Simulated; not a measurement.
# MgO (Periclase, Fm-3m): modes against biaxial strain in the (111) plane, part 3 of 3

Wanted: the shifts of the zone-centre modes of MgO (Periclase, Fm-3m) with strain.

DFT LDA, scalar-relativistic, plane waves, PAW; PAW set soft_1.

So far, highest optical mode at the zone centre (no LO-TO term) (cm⁻¹): step 4 (zone-centre response at rest) 407; step 6 (strain 4 %) 345.

The database entry behind the starting cell differs from later determinations by our own check (about 0.1 % long), so it need not match the best structure at ambient conditions.

## (7) Relaxation of a member: biaxial strain of -4 % in the (111) plane (continued)

Relaxation path:

```tsv
step	energy less that of the first step (eV)	largest force component (eV/Å)	pressure (GPa)	volume (Å³)
1	0.0000	0.0000	14.06	16.78
2	-0.0001	0.0000	13.57	16.82
3	-0.0001	0.0000	13.22	16.84
4*	-0.0003	0.0000	13.24	16.84
5	-0.0003	0.0000	13.22	16.84
6*	-0.0003	0.0000	13.22	16.84
```

Relaxation steps marked * repeat the geometry before them on a plane-wave basis chosen anew for their cell, so energy and pressure can jump there.

Forces are held to the 12 operations that the run works with; a distortion that breaks them can't arise in this run.

```tsv
conventional cell, symmetrised	before	after	change
a (Å)	2.824	2.824	+0.0 %
b (Å)	2.824	2.824	+0.0 %
c (Å)	7.287	7.314	+0.4 %
volume (Å³/atom)	8.39	8.42	+0.4 %
```

Final coordinates:

```xyz
2
Lattice="0.0762 2.0733 2.0733 2.0733 0.0762 2.0733 2.0733 2.0733 0.0762" Properties=species:S:1:pos:R:3 pbc="T T T"
O     2.1114    2.1114    2.1114
Mg    0.0000    0.0000    0.0000
```

This step gave:

| Quantity | Value |
| --- | --- |
| pressure | 13.22 GPa |
| gap on the k-mesh | 5.504 eV |
| volume per atom | 8.421 Å³ |

The forces vanish by symmetry.

## (8) Zone-centre modes of the member: biaxial strain of -4 % in the (111) plane

The zone-centre modes follow for biaxial strain of -4 % in the (111) plane, with the response to a field.

input.yaml

```yaml
crystal:
  lattice:
    - [0.0761749857, 2.073285068, 2.073285068]
    - [2.073285068, 0.0761749857, 2.073285068]
    - [2.073285068, 2.073285068, 0.0761749857]
  atoms:
    - { symbol: O, position: [0.5, 0.5, 0.5] }
    - { symbol: Mg, position: [0.0, 0.0, 0.0] }
kpoints:
  mp_grid: { grid: [12, 12, 12] }
hamiltonian:
  xc: lda
  pseudopotentials: { kind: paw, paw: { folder: soft_1 }, xc_functional: pbe }
scf:
  occupations: { method: fixed }
output:
  eigenvalues: true
phonons:
  method: dfpt
  dielectric: true
  rigid_motions: translations
```

The run is started by

```sh
$ dft run input.yaml --threads 4 --pin off --max-ram 10240MiB --backend cpu --events-out ev --progress --plain --runs-dir out
```

Numbers of over 12 decimals in the logs are rounded to 6 here.

Log:

```text
[...]
Crystal: 2 atoms, lattice volume = 16.842 Å³
Basis set: ecut = 420 eV, 333 PW (Γ), exchange–correlation on 40×40×40 points (8 copies of the dense FFT grid, shifted against one another)
Bands: 12, of which v1, the nominal top of the filled ones, is band 8 counted from 1 (7 counted from 0)
Symmetry: 12 space group operations
k-points: 476 of 1728 (irreducible under 2 space group operations, time reversal used)
[...]
optical modes at Γ + LO–TO along q̂ = [1.0000, 0.0000, 0.0000]:
      ω (cm⁻¹)  modes    IR ((D/Å)²/amu)
[...]
optical modes at Γ + LO–TO along q̂ = [0.0000, 1.0000, 0.0000]:
      ω (cm⁻¹)  modes    IR ((D/Å)²/amu)
[...]
765.01      1             9.0363
  optical modes at Γ + LO–TO along q̂ = [0.0000, 0.0000, 1.0000]:
      ω (cm⁻¹)  modes    IR ((D/Å)²/amu)
        464.82      1             8.8883
        472.27      1             9.1549
        765.01      1             9.0363
[key lines of the parts left out:]
SCF converged after 8 iterations
Free energy (F): -2459.979498 eV
Fermi energy:    9.214845 eV
```

Run time: 8.3 s. Hardware: 4 threads of Arm Neoverse V2, shared host; peak memory 0.5 GiB.

Numbers from this step:

* sum-rule residual before enforcement: 4.58e-5 eV/Å²
* miss of the charge sum rule: 6.76e-6 e
* highest optical mode at the zone centre (no LO-TO term): 476.2 cm⁻¹
* lowest optical zone-centre mode: 464.8 cm⁻¹
* mean high-frequency dielectric constant: 3.128
* largest Born charge (third of the trace): -1.943 e
* mean static dielectric constant: 8.333
* top of the zone-centre spectrum with the field: 765.0 cm⁻¹

Without the LO-TO term. Patterns of degenerate modes are one choice out of their space. Modes at Γ, with each element's share of the kinetic energy:

```tsv
mode	frequency (cm⁻¹)	symmetry	O %	Mg %
1	0.0	acoustic	40	60
2	0.0	acoustic	40	60
3	0.0	acoustic	40	60
4	464.8	Eu	60	40
5	464.8	Eu	60	40
6	476.2	A2u	60	40
```

Transverse modes. Infrared lines, with heights relative to the strongest:

```tsv
position (cm⁻¹)	label	relative intensity
465	Eu	100
476	A2u	52
```

Without the LO-TO term the lowest optical mode is real, 465 cm⁻¹, and the highest lies at 476.2 cm⁻¹.

Between step 4 and this run (strain -4 %) the value for the highest optical mode at the zone centre (no LO-TO term) moves from 407 cm⁻¹ to 476 cm⁻¹ (+17 %).

## (9) The series together

The members are set side by side, also those not shown above.

Stress is positive in compression; energies are extrapolated to zero smearing, and E0 is that at rest; the axis is the normal of the plane; the edges not held and the atoms are relaxed in each cell. State of the crystal along the series:

```tsv
strain (%)	in-plane stress (GPa)	free strain along [111] (%)	E - E0 (meV/atom)	gap on mesh (eV)	ε∞ along the axis	ε∞ across the axis, mean	ε0 along the axis	ε0 across the axis, mean	largest Born charge in size, a third of the trace (e)
-4	19.84	1.492	41.41	5.504	3.19	3.097	8.385	8.307	1.943
-3	14.27	1.117	22.74	5.396	3.185	3.116	8.688	8.617	1.949
-2	9.117	0.7431	9.853	5.28	3.182	3.137	9.023	8.965	1.955
-1	4.37	0.3699	2.385	5.157	3.181	3.159	9.394	9.358	1.961
0	-0.009545	0	0	5.029	3.183	3.183	9.804	9.804	1.968
1	-4.033	-0.3765	2.286	4.794	3.188	3.208	10.26	10.31	1.975
2	-7.738	-0.7526	8.998	4.563	3.195	3.235	10.76	10.89	1.982
3	-11.14	-1.133	19.79	4.337	3.205	3.264	11.32	11.55	1.99
4	-14.26	-1.519	34.38	4.116	3.218	3.294	11.95	12.32	1.997
```

Without the LO-TO term; optical modes are counted from below at rest and tracked from member to member by their patterns, and modes that stay within 0.3 cm⁻¹ of each other stand once; labels, where given, are those at rest; the edges not held and the atoms are relaxed in each cell. Optical modes along the series:

```tsv
strain (%)	optical mode 1 T1u, singlet (cm⁻¹)	optical mode 2 T1u, doublet (cm⁻¹)
-4	476.2	464.8
-3	458.4	450.8
-2	440.9	436.5
-1	423.8	421.9
0	407.1	407.1
1	390.7	392
2	374.7	376.7
3	359	361.1
4	343.6	345.3
```

Value and slope at zero strain of a cubic (a lower polynomial where under five rows exist) through the rows within 2 % of rest. Slopes at rest:

```tsv
mode	frequency (cm⁻¹)	shift per percent of strain (cm⁻¹)	shift per GPa of compressive stress (cm⁻¹)
optical mode 1 T1u, singlet	407.1	-16.55	3.94
optical mode 2 T1u, doublet	407.1	-14.95	3.56
```

## (10) Results

```
members                                                          : 9
highest optical mode at the zone centre (no LO-TO term), at rest : 407.1 cm⁻¹
biaxial modulus in the (111) plane                               : 420 GPa
optical mode 1 T1u, singlet, shift per percent                   : -16.55 cm⁻¹
optical mode 2 T1u, doublet, shift per percent                   : -14.95 cm⁻¹
```

In words: The stress changes by 4.20 GPa for each percent, a biaxial modulus of 420 GPa in the (111) plane. For each percent the free edge responds with -0.37 %. The strain lowers the symmetry: the level at 407.1 cm⁻¹ splits, into 476.2 and 464.8 cm⁻¹ at -4 %. The fastest shift in the table of slopes is -16.6 cm⁻¹ for each percent (optical mode 1 T1u, singlet), or 3.9 cm⁻¹ for each GPa of compressive stress. For small strain, the measured shift of a line that Raman or infrared light can see, divided by its slope, estimates the stress, if the state of stress is of this kind. For infrared-active modes these slopes hold for the transverse lines; longitudinal ones carry the field and shift otherwise. These are harmonic frequencies at zero temperature: anharmonic shifts, linewidths and thermal expansion are left out. The PAW files were made for PBE; the program adapts parts of them to the functional of the run, but their partial waves stay those of PBE, an approximation that was not tested in this session. Only the zone centre was solved, so an instability at another wavevector cannot show here.

[Logs are printed without paths, hosts, clocks, repeated set-up lines and the standing remarks that a program may print on its own settings, such as how far it seeks lower states.]

[Hosts, paths, dates, database ids (printed as entryN), source tags and the programs' standing remarks are cut or masked in the printed files.]
